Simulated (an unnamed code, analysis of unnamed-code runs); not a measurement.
# B2O3 (Cmc2_1), nudged elastic band: V_B hop (2.5 Å) (q = −3), part 2 of 2

Wanted: path and barrier of a jump of B in B2O3 (Cmc2_1) at charge −3. The case: V_B hop (2.5 Å), in a cell of 80 host atoms with 1 B taken out.

unnamed code; plane-wave PAW DFT, PBEsol; nudged elastic band between two relaxed defect structures at fixed charge in a uniform background.

So far, barrier forward (eV): step 4 (nudged elastic band, charge −3) 0.793.

In doubt: the saddle or end points were not verified (step 4), which bears on barriers.

## 5. Single point at the top of the path, PBEsol

A single point at the top of the band gives the levels near the gap and the populations there.

This step: plane-wave PAW DFT, PBEsol; single point of a defect supercell on a structure of the PBEsol path.

Input file qm3_c80k1.top.probe/input.yaml:

```yaml
crystal:
  lattice:
    - [7.82613652, -4.62425029, 0.0]
    - [7.82613652, 4.62425029, 0.0]
    - [0.0, 0.0, 8.26881044]
  atoms:
    - { symbol: B, position: [0.00173287, 0.16179784, 0.28126891] }
    - { symbol: B, position: [0.49090818, 0.34542021, 0.05747598] }
[... 1 atom line left out ...]
    - { symbol: B, position: [0.4812341, 0.37332231, 0.41870379] }
[... 2 atom lines left out ...]
    - { symbol: O, position: [0.48365741, 0.31291973, 0.23141702] }
[... 1 atom line left out ...]
    - { symbol: O, position: [0.32718822, 0.46950761, 0.4772128] }
[... 6 atom lines left out ...]
    - { symbol: O, position: [0.46426398, 0.33162437, 0.73812508] }
[... 7 atom lines left out ...]
    - { symbol: O, position: [0.37363449, 0.6338311, 0.24044519] }
[... 4 atom lines left out ...]
    - { symbol: O, position: [0.14898277, 0.52997188, 0.211145] }
[... 2 atom lines left out ...]
    - { symbol: B, position: [0.17431497, 0.49786802, 0.53492501] }
[... 7 atom lines left out ...]
    - { symbol: B, position: [0.50913655, 0.14881345, 0.28352528] }
[... 6 atom lines left out ...]
    - { symbol: O, position: [0.53811283, 0.16323811, 0.45309411] }
[... 7 atom lines left out ...]
    - { symbol: O, position: [0.62068155, 0.38335009, 0.4711791] }
[... 4 atom lines left out ...]
    - { symbol: B, position: [0.4899277, 0.66703182, 0.27708853] }
[... 11 atom lines left out ...]
    - { symbol: B, position: [0.65739286, 0.50593977, 0.52424066] }
[... 6 atom lines left out ...]
    - { symbol: O, position: [0.66620318, 0.53303819, 0.70572692] }
total_charge: -3
basis:
  ecutwfc: 420
  xc_grid: 2
hamiltonian:
  xc: pbesol
kpoints:
  mp_grid: { grid: [1, 1, 1] }
scf:
  occupations: { method: fixed }
  max_iter: 100
output:
  forces: true
  eigenvalues: true
  eigenstates: { localisation: true }
  populations: true
  write_density: true
  write_potential: true
  volumetric_format: npy
  elf: true
checkpoint:
  write: "../qm3_c80k1.top.probe.run"
  compress: false
  write_wavefunctions: false
  write_every: 100000
```

The run is started by

```bash
> dft run input.yaml --threads 4 --pin off --max-ram 14131MiB --backend cpu --events-out ev --progress --plain --runs-dir out
```

It took 6.1 s on 4 threads of Arm Neoverse V2, shared host; peak memory 0.8 GiB; 22 s of CPU time.

Read from the output:

| Quantity | Value |
| --- | --- |
| free energy | -31695.6882 eV |

From eigenstates.tsv, first k-point; energies on the run's zero. The participation number counts the atoms that a state is spread over, of 79; bands count from 0.

| spin | band | energy (eV) | occupation | participation | largest share on | share |
| --- | --- | --- | --- | --- | --- | --- |
| both | 186 | 5.713 | 2.00 | 12.5 | O16 | 0.22 |
| both | 187 | 5.767 | 2.00 | 15.0 | O9 | 0.18 |
| both | 188 | 6.172 | 2.00 | 6.7 | O9 | 0.26 |
| both | 189 | 6.398 | 2.00 | 4.8 | O29 | 0.42 |
| both | 190 | 7.163 | 2.00 | 1.9 | O24 | 0.72 |
| both | 191 | 7.417 | 2.00 | 2.1 | O24 | 0.68 |
| both | 192 | 13.823 | 0.00 | 60.0 | O79 | 0.04 |
| both | 193 | 14.200 | 0.00 | 47.7 | B4 | 0.08 |
| both | 194 | 14.281 | 0.00 | 40.7 | B11 | 0.06 |
| both | 195 | 14.391 | 0.00 | 34.5 | B1 | 0.08 |
| both | 196 | 14.473 | 0.00 | 42.8 | B12 | 0.06 |

Under PBEsol at the zone centre alone, the highest filled state is spread over 2 of 79 atoms, and the lowest empty one, 6.41 eV above it, is spread over 60 of 79 atoms.

Valence electrons by atom (Löwdin), nearest atoms first, with the excess over far atoms of the same element, which can also hold differences between inequivalent host sites (the log counts sites from 0):

| atom | distance from the centre (Å) | electrons | excess |
| --- | --- | --- | --- |
| B4 | 0.53 | 2.390 | -0.043 |
| O9 | 0.92 | 6.365 | 0.009 |
| O7 | 1.69 | 6.325 | -0.031 |
| O55 | 1.79 | 6.408 | 0.052 |
| O47 | 2.06 | 6.364 | 0.007 |
| B32 | 2.23 | 2.427 | -0.006 |
| O24 | 2.28 | 6.607 | 0.251 |
| B40 | 2.40 | 2.436 | 0.004 |

ELF in the ac plane at fractional y = 0.417, through the centre, with atoms of B and O within 0.45 Å of it. It is the smooth field of the valence electrons, not physical close to the nuclei.

Ten even steps from '0' (0.02) to '9' (0.83), each cell a mean:
```
6989824988842899952897973
4899612898610489721798851
1465200365310034200488620
0000000124552000000134321
1000353248985100143124764
2001675248986200477326996
2001464126875100476215886
1011132001332000134102554
2566421121000033222000122
6899843688521588742245542
7988954899953898973689983
5999834889954986872798983
2798512799922999961599861
0243100356422578620278630
0000000001243122100023321
1002563002553100023114675
3004886104764100156326997
3003675103653000145215886
1001342001342111123102564
2344321122322567632100132
6889733678844998972344532
8979945989954987973789973
```
Columns run along a (9.1 Å), rows up along c (8.3 Å). Atoms in or near the plane, at fractional coordinates: B at (0.48, 0.42), O at (0.12, 0.99), O at (0.33, 0.48), O at (0.13, 0.50), O at (0.33, 0.98), O at (0.62, 0.01), O at (0.83, 0.46), O at (0.62, 0.47), O at (0.83, 0.96).

Electrostatic potential energy in the ac plane at fractional y = 0.417, through the centre, with atoms of B and O within 0.45 Å of it. With pseudopotentials it is smooth inside the atoms' cores, unlike the true potential.

Ten even steps from '_' (-31 eV) to '@' (13 eV), each cell a mean:
```
##--__..**%%%%++____==##%%##--..==##%%**..__..**##
%%%%**##%%@@@@##====##%%@@@@%%%%%%@@%%##::__::##%%
@@@@@@@@@@@@@@%%######%%@@@@@@@@@@@@@@%%##**##%%%%
@@@@@@@@@@@@@@%%**==++##@@@@@@@@@@@@@@%%##****##%%
@@@@@@@@@@@@@@%%++::--##@@@@@@@@@@@@@@%%##====**%%
@@@@@@@@@@@@@@%%##++==**@@@@@@@@@@@@@@%%##++++**%%
@@@@@@@@@@@@@@@@%%%%##%%@@@@@@@@@@@@@@%%%%##****%%
%%@@@@@@@@%%%%@@@@@@@@@@@@@@@@@@@@@@%%%%%%%%%%##%%
%%%%%%%%%%##%%%%@@@@@@@@@@@@@@@@%%%%%%%%%%%%%%####
****----++++**%%%%%%@@@@@@@@%%####****%%%%%%##++==
**--____--++****::::**######::__::++**##++::--++==
%%++..::**##%%**..__::::::==____..**####::____++##
%%@@%%%%@@@@@@%%++==::____++--::++%%%%%%==..::##%%
@@@@@@@@@@@@@@@@@@%%++..::**%%%%@@@@@@@@%%**##%%%%
@@@@@@@@@@@@@@@@@@@@%%####%%@@@@@@@@@@@@%%****##%%
@@@@@@@@@@@@@@@@@@@@@@%%@@@@@@@@@@@@@@%%##++++##%%
@@@@@@@@@@@@@@@@@@@@@@@@@@@@@@@@@@@@@@%%%%**++**%%
@@@@@@@@@@@@@@@@@@@@@@%%@@@@@@@@@@@@@@@@%%%%**++%%
@@@@@@@@@@%%@@@@@@@@%%%%%%@@@@@@@@%%%%%%%%%%%%##%%
%%%%%%%%####%%%%%%%%##++**%%%%%%%%####%%%%%%%%####
####==++++++##%%****++::==**--..--++**##%%####++++
**--____==**##++..__==++**++____..++**##==::==++==
```
Columns run along a (9.1 Å; values clipped at the 3rd and 97th percentile), rows up along c (8.3 Å). Atoms in or near the plane, at fractional coordinates: B at (0.48, 0.42), O at (0.12, 0.99), O at (0.33, 0.48), O at (0.13, 0.50), O at (0.33, 0.98), O at (0.62, 0.01), O at (0.83, 0.46), O at (0.62, 0.47), O at (0.83, 0.96).

Valence density in the ac plane at fractional y = 0.417, through the centre, with atoms of B and O within 0.45 Å of it. It is the smooth field of the valence electrons, not physical close to the nuclei.

Ten even steps from '0' (0.0 e/Å³) to '9' (5.5 e/Å³), each cell a mean:
```
1376200376200145310169510
0122000132100011000146310
0000000011000000000012100
0000000001100000000000000
0000000001210000000000110
0000000001220000000001220
0000000000110000000000110
0000000000000000000000010
0000000000000000000000000
0133200011000011100000100
1377310244200146410124310
0255200256311279610158520
0011000123211135300035310
0000000000100011000011100
0000000000000000000000000
0000000000000000000000110
0000000000000000000001221
0000000000000000000000121
0000000000000000000000010
0000000000000011100000000
0122100112100145310000000
1476210255211279510124310
```
Columns run along a (9.1 Å), rows up along c (8.3 Å). Atoms in or near the plane, at fractional coordinates: B at (0.48, 0.42), O at (0.12, 0.99), O at (0.33, 0.48), O at (0.13, 0.50), O at (0.33, 0.98), O at (0.62, 0.01), O at (0.83, 0.46), O at (0.62, 0.47), O at (0.83, 0.96).

The distance between the highest filled and the lowest empty level goes from 6.18 eV at the start to 6.41 eV at the top.

## 6. Results

| Property | Result |
| --- | --- |
| barrier forward | 0.79 eV (in doubt, see below) |
| barrier backward | 0.79 eV |
| end less start | 0.00 eV |
| hop length | 2.39 Å |
| band iterations, as the log counts them | 21 |

What this shows: The top of the band lies 0.79 eV above the start and 0.79 eV above the end. Image 2 lies 0.541 eV under the start, so a lower structure than the start lies on the path, and the climb from it is at least 1.33 eV. In at least one step between neighbouring images a covalent bond changes partner or an atom goes far. The images sample such a step coarsely, so the top may lie higher. The order of the top as a saddle was not checked for all atoms, so a bent path could be lower. No image-charge correction is applied; it largely cancels along a path if the charge stays localised alike. Keep in mind: sampling at the zone centre alone can move energies of charged and open-shell states by tenths of an eV or more in cells of this size; periodic copies of the defect are only 8.3 Å apart.

[Logs are printed without paths, hosts, clocks, repeated set-up lines and the standing remarks that a program may print on its own settings, such as how far it seeks lower states.]

[Hosts, paths, dates, database ids (printed as entryN), source tags and the programs' standing remarks are cut or masked in the printed files.]
